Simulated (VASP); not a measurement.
# Loss of gap opening in rock-salt KCl when a hybrid functional screens its long-range exchange

## Problem

Potassium chloride in the rock-salt structure is a transparent insulator, used for infrared windows and as a host for colour centres. Defect levels in such a host are placed against its band edges, so the choice of hybrid functional matters. A global hybrid such as PBE0 mixes in exact exchange at all distances. HSE06 keeps it only at short range, which lets calculations on solids converge with a coarser k mesh but gives up part of the gap opening. How much is given up can be estimated by hand.

The gaps below are Kohn–Sham results, all computed for the same crystal cell. Starting structures of one or more of the runs came from the Crystallography Open Database.

| quantity | symbol | value | unit | origin |
| --- | --- | --- | --- | --- |
| k-point mesh of the calculation | k | 4×4×4 | – | setting of the run |
| k-point mesh of the PBE run | k_0 | 6×6×6 | – | setting of the run |
| band edges (direct gap): valence top, conduction bottom (fractional k) | k_v, k_c | (0, 0, 0), (0, 0, 0) | – | computed [1] |
| PBE gap | E_g(0) | 5.210 | eV | computed [1] |
| share of exact exchange in the global hybrid | α_g | 0.25 | – | setting of the run |
| gap of that global hybrid | E_g(α_g) | 7.260 | eV | computed [2] |
| share of short-range exact exchange in HSE | α | 0.25 | – | setting of the run |
| range parameter of HSE06 | ω_6 | 0.2 | 1/Å | setting of the run |
| computed HSE06 gap, used from here on to size the hole | E_g^HSE06 | 6.541 | eV | computed [3] |
| electronic dielectric constant, mean (field response) | ε_∞ | 2.405 | – | computed [4] |
| functional and k mesh of the field response | k_ε | LDA, 8×8×8 | – | setting of the run |

[1] Computed: VASP 6.6.1, plane waves and PAW, Kohn-Sham DFT, PBE.

[2] Computed: VASP 6.6.1, plane waves and PAW, Kohn-Sham DFT, PBE0.

[3] Computed: VASP 6.6.1, plane waves and PAW, Kohn-Sham DFT, HSE06.

[4] Computed: VASP 6.6.1, plane waves and PAW, Kohn-Sham DFT, LDA.

Constants: e^2/4πε_0 = 14.4 eV Å; a_B = 0.52918 Å.

1. Show that removing long-range exact exchange can lower the gap by no more than a constant fixed by α and ω, if the orbitals are held fixed and the semilocal replacement is neglected. Evaluate it for KCl and estimate the HSE06 gap.
2. Average the long-range interaction over an exchange hole of Gaussian width σ. What σ does the computed HSE06 gap imply?
3. Dielectric screening suggests a long-range exchange share of 1/ε∞. What gap would a global hybrid with that share have, and is HSE's removal of the long-range part justified in KCl?

## From the exchange operator to a bound

In generalised Kohn–Sham theory a global hybrid replaces a share α of the semilocal exchange potential v_x by the exact exchange operator K:

H(α) = H(0) + α(K − v_x)

With the orbitals held fixed, each level shifts in proportion to α, and so does the gap:

E_g(α) = E_g(0) + α dE_g/dα

In a self-consistent calculation the orbitals change too, and with them the density and the Hartree and semilocal potentials. This moves the levels already in first order in α. A slope taken from two self-consistent gaps includes that response, and the straight line then neglects only the curvature in α. The bound derived below leaves the response out altogether.

HSE splits the interaction,

1/r = erfc(ωr)/r + erf(ωr)/r

and uses exact exchange for the first part only. The two Hamiltonians therefore differ by α(K_LR − v_x,LR), where LR marks the second part. Writing e² for e²/4πε₀ in the formulas of this section and the next,

K_LR φ(r) = −e² ∫ ρ(r,r′) [erf(ω|r−r′|)/|r−r′|] φ(r′) d³r′

ρ(r,r′) = Σ_i φ_i(r) φ_i∗(r′), summed over filled states of one spin.

For small x, erf(x) → 2x/√π, so for ωr ≪ 1 the interaction becomes the constant c = 2ω/√π. The operator is then −ce²ρ. Since the orbitals are orthonormal, ρ returns a filled orbital unchanged and gives zero on an empty one. Filled levels fall by ce² and empty levels stay.

This constant is also an upper bound. The Fourier transform of erf(ωr)/r is (4π/κ²) exp(−κ²/4ω²), which is positive, and the lowering of any level n is

Λ_n = e² ∫ d³κ/(2π)³ (4π/κ²) exp(−κ²/4ω²) Σ_i |⟨i|exp(−iκ·r)|n⟩|²

The sum over filled states lies between zero and one, because over all states it equals one. The remaining integral is

(2/π) ∫₀^∞ exp(−κ²/4ω²) dκ = 2ω/√π

Hence 0 ≤ Λ_n ≤ ce², and the difference between the valence and conduction edges cannot exceed ce².

The semilocal term v_x,LR is neglected. Its hole also contains one electron, so in the same limit its energy is −ce²/2 per electron and its potential is the same constant for both edges. The largest loss is

L_max = α (e²/4πε₀) 2ω/√π

## The bound in KCl

The slope of the gap with the exchange share is

dE_g/dα = (7.260 − 5.210) eV / 0.25 = 8.200 eV

At HSE's share the global hybrid has

E_g^glob = 5.210 eV + 0.25 × 8.200 eV = 7.260 eV

This returns the PBE0 gap, since both shares are equal. The PBE gap and the assumption of linearity therefore drop out of the loss.

The range parameter is 0.2 Å⁻¹, or about 0.11 in units of 1/a_B, so

L_max = 0.25 × 14.4 eV Å × 2 × 0.2 Å⁻¹ / √π = 0.8124 eV

The estimated HSE06 gap is

7.260 eV − 0.8124 eV = 6.448 eV

## A hole of finite width

Let the separation r follow the normalised distribution (2πσ²)^(−3/2) exp(−r²/2σ²). With

erf(ωr)/r = (2/√π) ∫₀^ω exp(−r²t²) dt

the average over r is a Gaussian integral:

⟨exp(−r²t²)⟩ = (1 + 2σ²t²)^(−3/2)

This is the derivative of t/√(1 + 2σ²t²) with respect to t. Therefore

⟨erf(ωr)/r⟩ = (2ω/√π) / √(1 + 2ω²σ²)

For σ → 0 the constant returns. The share of the largest loss that occurs is q = 1/√(1 + 2ω²σ²). From the computed HSE06 gap,

q = (7.260 − 6.541) eV / 0.8124 eV = 0.885

σ = √[(1/q² − 1)/2] / ω = √[(1/0.885² − 1)/2] / (0.2 Å⁻¹) = 1.9 Å

This width is fitted to the HSE06 gap; putting it back into the formula would test nothing.

## The share suggested by dielectric screening

At large distance the electrons of an insulator weaken the exchange interaction to 1/(ε∞r). A global hybrid matches this tail if its share is 1/ε∞. Continuing the straight line to that share gives

E_g^(1/ε) = 5.210 eV + 8.200 eV / 2.405 = 8.620 eV

The suggested share is about 0.42, against 0.25 in PBE0 and zero at long range in HSE06. By this argument, complete removal is too strong a screening for KCl and makes the gap too small. The value 8.620 eV is an extrapolation in α. It also depends on an LDA dielectric constant, which is usually somewhat too large; lowering ε∞ by a tenth would raise the gap by roughly 0.4 eV.

## What the comparison tests

| quantity | this estimate | held against | unit | estimate less reference |
| --- | --- | --- | --- | --- |
| HSE06 gap with the largest loss, against the HSE06 calculation | 6.448 | 6.541 (a) | eV | −0.093 (−1.4 %) |

(a) Full calculation, as in [3].

The reference is a full HSE06 calculation, not a measurement. The small percentage error in the gap flatters the model, because most of the estimate is the computed PBE0 gap. The real test is the loss: 0.812 eV estimated against 0.719 eV computed, an excess of about 13 %. Of the opening from PBE to PBE0, HSE06 thus gives up about 35 %, where the constant predicts about 40 %.

The computed loss lies below the bound, although the bound is strict only for fixed orbitals and without the semilocal term. The self-consistent runs also contain the response of the density, whose size and sign the argument does not fix. Even at fixed orbitals, three effects can reduce the loss: the finite hole, a small lowering of the conduction edge by K_LR, and a semilocal shift that is weaker for a conduction state with more weight in regions of low density. With the semilocal constant included, the limiting case moves the two edges apart by equal amounts; in the full calculations most of the shortfall from this is at the conduction edge. Since σ absorbs these three effects and the response of the density, it is an effective range for the two edges, not the size of the valence hole.

It is also a delicate number. Unscreened exchange converges slowly with the k mesh, and the PBE0 run used 4×4×4 points. A PBE0 gap higher by only 0.09 eV would bring q to one and σ to zero. The same change would raise the computed loss by only about 13 %.

## Range of validity

The constant is a good estimate while the exchange hole is small compared with 1/ω, here 5 Å. This can hold in a bulk insulator or in a small cluster. At larger ω the Gaussian average tends to √(2/π)/σ: the loss saturates, and HSE goes over into the semilocal functional. At large α, changes of the orbitals spoil the linear dependence.

Filled and empty states must be clearly separated. Thermal excitation across the gap is negligible in solid KCl, but the formula describes a static lattice; at any temperature, vibrations shift the gap through electron–phonon coupling, which needs a separate calculation. Under heavy doping, or in a metal, the hole has a long oscillating tail and mobile carriers screen the distant interaction. A calculation with explicit metallic screening then takes over. For optical absorption, excitons and spin–orbit coupling must be added as well.

Wall times in the study that this comes from, which may hold more runs than are used here (VASP, KCl, 2 atoms, cutoff 350 eV), all on 4 MPI ranks of AMD EPYC 7R13 (Zen 3), shared host:

| run | level | k-mesh | wall time |
| --- | --- | --- | --- |
| relaxation of atoms | LDA | 6×6×6 | 5.8 s |
| SCF and bands | PBE | 6×6×6 | 35 s |
| SCF and bands | HSE06 | 4×4×4 | 10 min |
| dielectric response | LDA | 8×8×8 | 2 min |
| SCF and bands | PBE0 | 4×4×4 | 8.3 min |
